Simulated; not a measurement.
# vanadium_Si in SiC (F-43m), charge 0, part 3 of 3

Aim: the structure, spin and electronic states of vanadium_Si in SiC (F-43m) with charge 0. The model is a cell of 64 host atoms with 1 Si taken out and 1 V put in.

Plane-wave PAW DFT, PBE; relaxation and single points of a defect supercell.

So far. Step 3 (Single point on the relaxed structure): Under PBE at the first k-point of a 2×2×2 shifted mesh, the highest filled state is spin up, spread over 2 of 64 atoms, and the lowest empty one, 0.11 eV above it, is spin up, spread over 2 of 64 atoms.

## 4. A twin run

Level of this step: plane-wave PAW DFT, PBE; relaxation of a defect supercell at fixed charge, one choice changed.

The first relaxation is repeated from undisplaced atoms, with a change in its input.

Contents of q0_M1.try0/input.yaml:

```yaml
crystal:
  lattice:
    - [8.75946076, 0.0, 0.0]
    - [0.0, 0.0, -8.75946076]
    - [0.0, 8.75946076, 0.0]
  atoms:
    - { symbol: Si, position: [0.0, 0.0, 0.0] }
    - { symbol: Si, position: [0.0, 0.25, 0.25] }
[... 5 atom lines left out ...]
    - { symbol: C, position: [0.375, 0.375, 0.375] }
[... 18 atom lines left out ...]
    - { symbol: Si, position: [0.25, 0.5, 0.75] }
    - { symbol: Si, position: [0.25, 0.75, 0.5] }
[... 2 atom lines left out ...]
    - { symbol: C, position: [0.375, 0.625, 0.625] }
[... 10 atom lines left out ...]
    - { symbol: Si, position: [0.5, 0.25, 0.75] }
[... 1 atom line left out ...]
    - { symbol: Si, position: [0.75, 0.25, 0.5] }
[... 1 atom line left out ...]
    - { symbol: C, position: [0.625, 0.375, 0.625] }
[... 6 atom lines left out ...]
    - { symbol: C, position: [0.625, 0.625, 0.375] }
[... 3 atom lines left out ...]
    - { symbol: V, position: [0.5, 0.5, 0.5], spin: 1.0 }
    - { symbol: Si, position: [0.5, 0.75, 0.75] }
    - { symbol: Si, position: [0.75, 0.5, 0.75] }
    - { symbol: Si, position: [0.75, 0.75, 0.5] }
[... 3 atom lines left out ...]
    - { symbol: C, position: [0.875, 0.875, 0.875] }
  host:
    repeats: [2, 2, 2]
    atoms:
      - { symbol: Si, position: [0.0, 0.0, 0.0] }
      - { symbol: Si, position: [0.0, 0.5, 0.5] }
      # ... 6 more atoms of the perfect host
basis:
  ecutwfc: 420
  xc_grid: 2
hamiltonian:
  xc: pbe
kpoints:
  mp_grid: { grid: [1, 1, 1] }
magnetization:
  spin_polarized: true
  initial_magnetization: 1
  spin_locking: { lock_magnetization: hard }
scf:
  occupations: { method: fermi_dirac, width: 0.01 }
  max_iter: 60
output:
  forces: true
  charged_corrections:
    epsilon: 7.0
    static_epsilon: 10.39
    defect_position: [0.5, 0.5, 0.5]
relax:
  f_tol: 0.01
  max_steps: 40
  escape_saddle: false
```

The run is started by

```
dft run input.yaml --threads 4 --pin off --max-ram 9420MiB --backend cpu --events-out ev --progress --plain --runs-dir out
```

Numbers of over 12 decimals in the logs are rounded to 6 here.

Output:

```text
[...]
Crystal: 64 atoms, lattice volume = 672.097 Å³
Basis set: ecut = 420 eV, 13205 PW (Γ), exchange–correlation on 120×120×120 points (8 copies of the dense FFT grid, shifted against one another)
Bands: 197, of which v1, the nominal top of the filled ones, is band 133 counted from 1 (132 counted from 0)
Symmetry: 24 space group operations
[...]
k-points: 1
[...]
Starting moments: Σ|m| = 1 μB on 1 of 64 sites
[...]
SCF iter   1: F=—  HF=-30718.392804 eV  |F-HF|=—  |Δ(HF+E_count)|=         —  Δρ=7.59e-2 (↑7.56e-2 ↓7.59e-2)  dr2=1.95e2  dr2_m=5.45e-2  M=1.000 μB ∫|m|=1.107 μB  β_m=0.30  ethr=3.10e-3  ⟨swp⟩=6.0  Hψ=1772  notcnv=0  defer=10
[...]
SCF iter  15: F=-30659.990233 eV  HF=-30659.990233 eV  |F-HF|=1.56e-7  |Δ(HF+E_count)|=   3.21e-8  Δρ=3.13e-6 (↑3.13e-6 ↓7.56e-7)  dr2=1.71e-7  dr2_m=1.04e-8  M=1.000 μB ∫|m|=1.063 μB  ethr=5.75e-10  ⟨swp⟩=1.0  Hψ=1022  notcnv=0
SCF 1 converged in 15 iterations: F = -30659.990233 eV  dr2 = 1.71e-7
[...]
relax step   1: F+E_penalty+E_count = -30659.99023292 eV  Δ(F+E_penalty+E_count) = +0.000e0 eV  max|allowed force component| = 5.497e-1 eV/Å  Δτ_max = 0.0000 Å  (15 SCF iters, dr2 threshold 2.50e-6 eV, accepted)
[...]
relax step   2: F+E_penalty+E_count = -30660.14116411 eV  Δ(F+E_penalty+E_count) = -1.509e-1 eV  max|allowed force component| = 2.035e-1 eV/Å  Δτ_max = 0.0306 Å  (11 SCF iters, dr2 threshold 1.89e-5 eV, accepted)
[...]
relax step   5: F+E_penalty+E_count = -30660.16389453 eV  Δ(F+E_penalty+E_count) = -1.542e-3 eV  max|allowed force component| = 1.201e-2 eV/Å  Δτ_max = 0.0080 Å  (11 SCF iters, dr2 threshold 1.09e-7 eV, accepted)
[...]
relax step   6: F+E_penalty+E_count = -30660.16398961 eV  Δ(F+E_penalty+E_count) = -9.508e-5 eV  max|allowed force component| = 7.970e-4 eV/Å  Δτ_max = 0.0017 Å  (10 SCF iters, accepted)
NSCF: frozen V_eff on 1 k-points
[...]
SCF converged after 10 iterations
[...]
Magnetization: 1.0000 μB (133.0000 up, 132.0000 down)
Absolute magnetization: 1.1248 μB (∫|ρ↑−ρ↓|, with the PAW one-centre terms)
[...]
Per-site moments (μB) at R_I (Å): [(0.00141265, 0.781037), (0.00152738, 0.781736), (0.00152738, 0.781736), [... 61 left out ...]
Free energy (F): -30660.163990 eV
[...]
Internal energy: -30660.139218 eV  (E = F + TS)
E sigma→0 (E₀):  -30660.151604 eV
Entropy (-TS):   -0.024772 eV (-0.387 meV/atom)
Fermi energy:    10.748656 (↑ 10.748656, ↓ 10.081569) eV
[...]
--- Forces (eV/Å), atoms counted from 1 ---
  atom   1  Si     0.00000000    -0.00000000    -0.00000000
  atom   2  Si     0.00079696    -0.00036769     0.00036769
  [... 5 atoms left out ...]
  atom   8  C      0.00055550     0.00055550    -0.00055550
  [... 3 atoms left out ...]
  atom  12  Si    -0.00021048    -0.00044115     0.00021048
  [... 6 atoms left out ...]
  atom  19  Si    -0.00021048    -0.00021048     0.00044115
  [... 7 atoms left out ...]
  atom  27  Si    -0.00021048     0.00021048    -0.00044115
  [... 3 atoms left out ...]
  atom  31  C      0.00055550    -0.00055550     0.00055550
  [... 10 atoms left out ...]
  atom  42  Si     0.00044115     0.00021048     0.00021048
  [... 1 atom left out ...]
  atom  44  Si     0.00021048     0.00044115     0.00021048
  [... 1 atom left out ...]
  atom  46  C     -0.00055550    -0.00055550    -0.00055550
  [... 6 atoms left out ...]
  atom  53  C     -0.00055550     0.00055550     0.00055550
  [... 3 atoms left out ...]
  atom  57  V     -0.00000000     0.00000000    -0.00000000
[...]
max |Σ_I F_I| component: 9.59e-19 eV/Å
--- Band table (eV) ---
[...]
--- Relaxed structure (6 steps of the walk, 6 accepted, 0 SCFs on fresh bases) ---
  F+E_penalty+E_count = -30660.16398961 eV   max|allowed force component| = 7.970e-4 eV/Å
  atoms:
    - { symbol: Si, position: [0, 0, 0] }
    - { symbol: Si, position: [0.000196, 0.249667, 0.249667] }
[...]
- { symbol: C, position: [0.371117, 0.371117, 0.371117] }
[...]
- { symbol: Si, position: [0.248757, 0.248757, 0.501523] }
[...]
- { symbol: Si, position: [0.248757, 0.501523, 0.248757] }
[...]
- { symbol: Si, position: [0.248757, 0.498477, 0.751243] }
[...]
- { symbol: C, position: [0.371117, 0.628883, 0.628883] }
    [... 10 atoms left out ...]
    - { symbol: Si, position: [0.498477, 0.248757, 0.751243] }
    [... 1 atom left out ...]
    - { symbol: Si, position: [0.751243, 0.248757, 0.498477] }
    [... 1 atom left out ...]
    - { symbol: C, position: [0.628883, 0.371117, 0.628883] }
    [... 6 atoms left out ...]
    - { symbol: C, position: [0.628883, 0.628883, 0.371117] }
    [... 3 atoms left out ...]
    - { symbol: V, position: [0.5, 0.5, 0.5] }
    [... 7 atoms left out ...]
```

Run time: 53 s. Hardware: 4 threads of Arm Neoverse V1, shared host; peak memory 1.1 GiB; 3.4 min of CPU time.

The change under test: symmetric start. Keys that steer the run, such as step limits, occupations and the start, can differ too, as the input shows.

Relaxation path:

```
step  energy less that of the first step (eV)  largest force component (eV/Å)
   1                                   0.0000                          0.5497
   2                                  -0.1509                          0.2035
   3                                  -0.1684                          0.0645
   4                                  -0.1721                          0.0330
   5                                  -0.1737                          0.0120
   6                                  -0.1738                          0.0008
```

The run keeps the 24 symmetry operations that it works with, so distortions that break them were not tested.

The atoms that moved most (Å):

```
atom      dx      dy      dz  length
  C8  -0.034  -0.034   0.034   0.059
 C31  -0.034   0.034  -0.034   0.059
 C53   0.034  -0.034  -0.034   0.059
 C46   0.034   0.034   0.034   0.059
Si59   0.011   0.011  -0.013   0.020
Si60   0.011   0.013  -0.011   0.020
Si58   0.013   0.011  -0.011   0.020
Si19  -0.011  -0.011  -0.013   0.020
```

With the change (symmetric start) the relaxation ends 0.036 eV above the first.

The relaxation ends 2.7 meV an atom lower, with a largest force component of 8.0e-4 eV/Å.

## 5. What came out

- charge: 0
- total moment: 1.00 μB, locked in the input
- energy gained in the first finished relaxation of this state as set up: 2.07 eV, from the randomly displaced start
- largest displacement from the ideal sites: 0.08 Å
- neighbours of V57: C 1.94, C 1.94, C 1.98, C 1.98, Si 3.07, Si 3.07, Si 3.07, Si 3.07, Si 3.11, Si 3.11, Si 3.12, Si 3.12 Å
- move of V57 off its site: 0.06 Å
- highest filled state at the first k-point: spin up, spread over 2 of 64 atoms
- lowest empty state at the first k-point: 0.11 eV above it, spin up, spread over 2 of 64 atoms
- largest moment in an atom's sphere: 0.67 μB on V57

What this shows: At charge 0 the cell relaxes by 2.07 eV from its start (a figure that depends in part on that start) in its first finished relaxation; after the last one (PBE) atoms stand up to 0.08 Å from the ideal sites; at the first k-point the highest filled state is spread over 2 of 64 atoms and the lowest empty one lies 0.11 eV above it. place-levels (PBE) holds charge 0 at 1 μB. The energy fell by 2.067 eV from the randomly displaced start; against the sites as typed, C53 ends farthest off, by 0.08 Å, once the mean shift is taken out. With the change (symmetric start) the relaxation ends 0.036 eV above the first. Limits: the images are only 8.8 Å apart; PBE makes the gap too small and tends to spread out bound carriers; force components of up to 0.60 eV/Å remain in a run at the final settings.

[Logs are printed without paths, hosts, clocks, repeated set-up lines and the standing remarks that a program may print on its own settings, such as how far it seeks lower states.]

[Hosts, paths, dates, database ids (printed as entryN), source tags and the programs' standing remarks are cut or masked in the printed files.]

[A defect's name tells the site on which it was built; relaxed atoms can leave that site.]

[For some hosts the program warned that the k-mesh of the response run may be too coarse for force constants and the static dielectric constant; such warnings are not shown here.]
